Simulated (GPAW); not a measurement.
## CaC2 (I4/mmm): changed settings of a GW run in GPAW

A base run on CaC2 (I4/mmm), then changed inputs.

Main program and level: GPAW 26.7.0; LDA and many-body steps on it, plane waves.

## 1. Starting point

It takes space group I4/mmm (No. 139, tetragonal). Conventional cell: a = 3.869 Å, b = 3.869 Å, c = 6.404 Å, α = 90.00°, β = 90.00°, γ = 90.00°. Nearest to Ca lie 10 C at 2.58 to 2.81 Å. Nearest to C lie 1 C at 1.25 Å and 5 Ca at 2.58 to 2.81 Å. Farther neighbours are not listed.

Structure file:

```
Ca C
1.0
    -1.93430    1.93430    3.20211
     1.93430   -1.93430    3.20211
     1.93430    1.93430   -3.20211
Ca C
1 2
Direct
  0.00000 0.00000 0.00000
  0.59789 0.59789 0.00000
  0.40211 0.40211 0.00000
```

The cell and positions are those that the Materials Project relaxed with its own functionals (PBE, PBE+U or r2SCAN), kept fixed.

## 2. Base

This step: GPAW 26.7.0; G0W0 on LDA, plane waves, PAW.

G0W0 replaces the xc potential by the self-energy, built once from these orbitals. Only a window of levels is corrected, while the sums run over the empty bands that the input names.

Contents of run.py:

```python
import json
import numpy as np
from gpaw.mpi import world
from gpaw.response.g0w0 import G0W0

gw = G0W0('full.gpw',
    filename='gw',
    kpts=[0, 10, 12],
    bands=(7, 11),
    ecut=60,
    nbands=50,
    integrate_gamma='WS',
    ppa=True)
gw.calculate()
res = {mode: {k: v for k, v in r.items() if k != 'sigma_eskwn'}
       for mode, r in gw.all_results.items()}

if world.rank == 0:
    with open('result.json', 'w') as f:
        json.dump(res, f, default=lambda x: x.tolist())
```

Launch:

```
> mpirun -n 4 gpaw python run.py
```

Numbers of over 12 decimals in the logs are rounded to 6 here.

Log:

```text
Using integrator: PointIntegrator
FrequencyGridDescriptor(from 0.000+0.000j to 0.000+27.211j eV, 2 points)
Nonperiodic BCs:  [False False False]
Using integrator: PointIntegrator
FrequencyGridDescriptor(from 0.000+0.000j to 0.000+27.211j eV, 2 points)
Nonperiodic BCs:  [False False False]
  ___  _ _ _
 |   || | | |
 | | || | | |
 |__ ||_____|
 |___|

BZ k-points: Symmetries present (total): 16

  [... matrices ...]
64 k-points: 4 x 4 x 4 Monkhorst-Pack grid + [1/8,1/8,1/8]
13 k-points in the irreducible part of the Brillouin zone
       k-points in crystal coordinates                weights
   0:     0.00000000    0.00000000    0.00000000          1/64
   1:     0.25000000   -0.25000000    0.00000000          4/64
   2:     0.25000000   -0.25000000    0.25000000          4/64
   3:     0.25000000    0.00000000    0.00000000          8/64
   4:     0.25000000    0.25000000   -0.25000000          2/64
   5:     0.25000000    0.25000000    0.25000000          2/64
   6:     0.50000000    0.00000000    0.25000000          8/64
   7:     0.50000000    0.00000000    0.50000000          4/64
   8:     0.50000000    0.25000000    0.25000000         16/64
   9:     0.50000000    0.25000000    0.50000000          8/64
          ...
  12:     0.50000000    0.50000000    0.50000000          1/64

Distributing spins, k-points and bands (1 x 3 x 4) over 4 processes
Number of blocks: 1

Quasi particle states:
k-points (IBZ indices): [0, 10, 12]
Band range: (7, 11)
  [... matrices ...]
Computational parameters:
Plane wave cut-off: 60 eV
Number of bands: 50
Coulomb cutoff: None
Broadening: 0.1 eV

fxc modes: GW
Kernel: RPA
Using Godby-Needs plasmon-pole approximation:
  Fitting energy: i*E0, E0 = 1.000 Hartree
Summing all q:

Calculating screened Coulomb potential
No Coulomb truncation
FrequencyGridDescriptor(from 0.000+0.000j to 0.000+27.211j eV, 2 points)
Removing empty qpoint cache files...

Calculating chi0 body with:
    Ground state adapter containing:
    Number of spins: 1
    Number of kpoints: 64
    Number of irreducible kpoints: 13
    Number of completely occupied states: 9
    Number of partially occupied states: 9
    Occupied states memory: 1.8984375 M / cpu

    Linear response parametrization:
    q_c: [0.0, 0.0, 0.0]
    Number of frequency points: 2
    Planewave cutoff: 60.0
    Number of bands: 50
    Number of planewaves: 61
    Broadening (eta): 1e-06
    comm.size: 4
    kncomm.size: 4
    blockcomm.size: 1

    Memory estimate of potentially large arrays:
        chi0_wGG: 0.113556 M / cpu
Integrating chi0 body.

Symmetries of q_c:
    Direct symmetries (Uq -> q): 16
    Indirect symmetries (TUq -> q): 0
In total 16 allowed symmetries.

  [... matrices ...]
13 groups of equivalent kpoints. 79.6875% reduction.

Integral kind: response function
Integrating chi0 head and wings.

Symmetries of q_c:
    Direct symmetries (Uq -> q): 16
    Indirect symmetries (TUq -> q): 0
In total 16 allowed symmetries.

  [... matrices ...]
13 groups of equivalent kpoints. 79.6875% reduction.

Integral kind: response function wings

Calculating chi0 body with:
    Ground state adapter containing:
    Number of spins: 1
    Number of kpoints: 64
    Number of irreducible kpoints: 13
    Number of completely occupied states: 9
    Number of partially occupied states: 9
    Occupied states memory: 1.8984375 M / cpu

    Linear response parametrization:
[... the further q-points ...]

Results:
f:      Occupation numbers
eps:     KS-eigenvalues [eV]
vxc:     KS vxc [eV]
exx:     Exact exchange [eV]
sigma:   Self-energies [eV]
dsigma:  Self-energy derivatives
Z:       Renormalization factors
qp:      QP-energies [eV]

k-point 0 (0): (0.000, 0.000, 0.000)                GW
band       f     eps     vxc     exx   sigma  dsigma       Z      qp
                                                                   GW
   7   1.000   1.950 -14.796 -17.375   2.075  -0.269   0.788   1.554
   8   1.000   1.950 -14.796 -17.375   2.076  -0.269   0.788   1.554
   9   0.000   6.061 -13.003  -7.155  -3.457  -0.223   0.818   8.016
  10   0.000   6.061 -13.003  -7.155  -3.457  -0.223   0.818   8.017

k-point 1 (10): (0.500, 0.500, 0.000)                GW
band       f     eps     vxc     exx   sigma  dsigma       Z      qp
                                                                   GW
   7   1.000   1.336 -14.344 -17.223   2.212  -0.271   0.787   0.811
   8   1.000   1.869 -14.951 -19.077   3.581  -0.301   0.769   1.450
[...]
k-point 2 (12): (0.500, 0.500, 0.500)                GW
band       f     eps     vxc     exx   sigma  dsigma       Z      qp
                                                                   GW
[...]
8   1.000   2.929 -15.880 -19.554   3.408  -0.284   0.779   2.722
   9   0.000   6.040 -11.676  -5.656  -3.804  -0.194   0.837   7.896
  10   0.000   8.677 -11.728  -6.265  -3.902  -0.196   0.836   9.983
```

Elapsed: 24 s, on 4 MPI ranks of Arm Neoverse V1, shared host; peak memory 1.1 GiB; 97 s of CPU time.

This step gave:

| Quantity | Value |
| --- | --- |
| G0W0 gap on the points computed | 2.872 eV |
| least direct G0W0 gap on the computed points | 4.144 eV |
| Z at the valence top | 0.7790 |
| Z at the conduction bottom | 0.8254 |
| starting gap on the mesh | 1.189 eV |
| k of the valence top | 0.5, 0.5, 0.5 |
| k of the conduction bottom | 0.5, 0.5, 0 |

The gap on the mesh goes from 1.19 eV to 2.87 eV, a correction of +1.68 eV.

## 3. Fewer bands

Changes to run.py since step 2:

```diff
@@ -9,4 +9,4 @@
     bands=(7, 11),
-    ecut=60,
-    nbands=50,
+    ecut=80,
+    nbands=13,
     integrate_gamma='WS',
```

Launch:

```
> mpirun -n 4 gpaw python run.py
```

Log:

```text
Using integrator: PointIntegrator
FrequencyGridDescriptor(from 0.000+0.000j to 0.000+27.211j eV, 2 points)
Nonperiodic BCs:  [False False False]
Using integrator: PointIntegrator
FrequencyGridDescriptor(from 0.000+0.000j to 0.000+27.211j eV, 2 points)
Nonperiodic BCs:  [False False False]
  ___  _ _ _
 |   || | | |
 | | || | | |
 |__ ||_____|
 |___|

BZ k-points: Symmetries present (total): 16

  [... matrices ...]
64 k-points: 4 x 4 x 4 Monkhorst-Pack grid + [1/8,1/8,1/8]
13 k-points in the irreducible part of the Brillouin zone
       k-points in crystal coordinates                weights
   0:     0.00000000    0.00000000    0.00000000          1/64
   1:     0.25000000   -0.25000000    0.00000000          4/64
   2:     0.25000000   -0.25000000    0.25000000          4/64
[...]
9:     0.50000000    0.25000000    0.50000000          8/64
          ...
  12:     0.50000000    0.50000000    0.50000000          1/64

Distributing spins, k-points and bands (1 x 3 x 4) over 4 processes
Number of blocks: 1

Quasi particle states:
k-points (IBZ indices): [0, 10, 12]
Band range: (7, 11)
  [... matrices ...]
Computational parameters:
Plane wave cut-off: 80 eV
Number of bands: 13
Coulomb cutoff: None
Broadening: 0.1 eV

fxc modes: GW
Kernel: RPA
Using Godby-Needs plasmon-pole approximation:
  Fitting energy: i*E0, E0 = 1.000 Hartree
Summing all q:

Calculating screened Coulomb potential
No Coulomb truncation
FrequencyGridDescriptor(from 0.000+0.000j to 0.000+27.211j eV, 2 points)
Removing empty qpoint cache files...

Calculating chi0 body with:
    Ground state adapter containing:
    Number of spins: 1
    Number of kpoints: 64
    Number of irreducible kpoints: 13
    Number of completely occupied states: 9
    Number of partially occupied states: 9
[...]
chi0_wGG: 0.145294 M / cpu
Integrating chi0 body.

Symmetries of q_c:
    Direct symmetries (Uq -> q): 16
    Indirect symmetries (TUq -> q): 0
In total 16 allowed symmetries.

  [... matrices ...]
13 groups of equivalent kpoints. 79.6875% reduction.

Integral kind: response function
Integrating chi0 head and wings.

Symmetries of q_c:
    Direct symmetries (Uq -> q): 16
    Indirect symmetries (TUq -> q): 0
In total 16 allowed symmetries.

  [... matrices ...]
13 groups of equivalent kpoints. 79.6875% reduction.

Integral kind: response function wings

Calculating chi0 body with:
    Ground state adapter containing:
    Number of spins: 1
    Number of kpoints: 64
    Number of irreducible kpoints: 13
    Number of completely occupied states: 9
    Number of partially occupied states: 9
    Occupied states memory: 1.8984375 M / cpu

    Linear response parametrization:
[... the further q-points ...]

Results:
f:      Occupation numbers
eps:     KS-eigenvalues [eV]
vxc:     KS vxc [eV]
exx:     Exact exchange [eV]
sigma:   Self-energies [eV]
dsigma:  Self-energy derivatives
Z:       Renormalization factors
qp:      QP-energies [eV]

k-point 0 (0): (0.000, 0.000, 0.000)                GW
band       f     eps     vxc     exx   sigma  dsigma       Z      qp
                                                                   GW
   7   1.000   1.950 -14.796 -17.375   2.651  -0.254   0.798   2.008
   8   1.000   1.950 -14.796 -17.375   2.654  -0.253   0.798   2.011
   9   0.000   6.061 -13.003  -7.155  -1.481  -0.202   0.832   9.695
[...]
k-point 1 (10): (0.500, 0.500, 0.000)                GW
band       f     eps     vxc     exx   sigma  dsigma       Z      qp
                                                                   GW
[...]
k-point 2 (12): (0.500, 0.500, 0.500)                GW
band       f     eps     vxc     exx   sigma  dsigma       Z      qp
                                                                   GW
[...]
9   0.000   6.040 -11.676  -5.656  -2.052  -0.186   0.843   9.386
  10   0.000   8.677 -11.728  -6.265  -0.995  -0.109   0.901  12.705
```

Wall time 11 s (4 MPI ranks); peak memory 1.2 GiB.

This step gave:

* G0W0 gap on the points computed: 4.124 eV
* least direct G0W0 gap on the computed points: 5.406 eV
* Z at the valence top: 0.7748
* Z at the conduction bottom: 0.8338
* starting gap on the mesh: 1.189 eV
* k of the valence top: 0.5, 0.5, 0.5
* k of the conduction bottom: 0.5, 0.5, 0

## 4. Point off the mesh

Changes to run.py since step 3:

```diff
@@ -7,6 +7,6 @@
     filename='gw',
-    kpts=[0, 10, 12],
+    kpts=[[0.137, 0.291, 0]],
     bands=(7, 11),
     ecut=80,
-    nbands=13,
+    nbands=77,
     integrate_gamma='WS',
```

Launch:

```
> mpirun -n 4 gpaw python run.py
```

Log:

```text

--- the script ended with ---
ValueError: Could not find k-point: [0.137, 0.291, 0]
```

Elapsed: 12 s, on 4 MPI ranks; peak memory 0.54 GiB.

The run stopped with an error after 12 s.

The program's words: ValueError: Could not find k-point: [0.137, 0.291, 0]

The fault put into this input: point off the mesh.

## 5. Side by side

Times are wall times on 4 MPI ranks of Arm Neoverse V1, shared host, good to a factor of about two.

```tsv
run	mesh	bands	screening cutoff (eV)	DFT gap (eV)	gap on the mesh (eV)	direct (eV)	time
base	4×4×4	50	60	1.189	2.872	4.144	24 s
fewer bands	4×4×4	13	80	1.189	4.124	5.406	11 s
```

## 6. Outcome

```json
{"base": "2.872 eV", "fewer bands": "4.124 eV", "known limits": "not at the basis limit; coarse k mesh"}
```

In words: Fewer bands: +1.252 eV against base (keys changed: ecut_chi and nbands; the shift is their joint effect). Bands and cutoff are finite, so the gap is not at the basis limit. The miss can reach some tenths of an eV and take either sign; the mesh is an error of its own. These stock PAW sets were not made for GW. In the G0W0 runs levels were corrected at 3 k points alone, so a gap called «on the mesh» is the least over those, and an edge elsewhere would be missed. The 4×4×4 mesh is coarse for this cell, which bears on the long-range parts of exchange and screening.

[Paths, hosts, dates, memory and timing lines, banners, echoed tables and standing remarks are left out of the program output.]

[Logs are printed without paths, hosts, clocks, repeated set-up lines and the standing remarks that a program may print on its own settings, such as how far it seeks lower states.]

[Runs of the session that timed out or met a known fault of the program may be left out.]

[Hosts, paths, dates, database ids (printed as entryN), source tags and the programs' standing remarks are cut or masked in the printed files.]
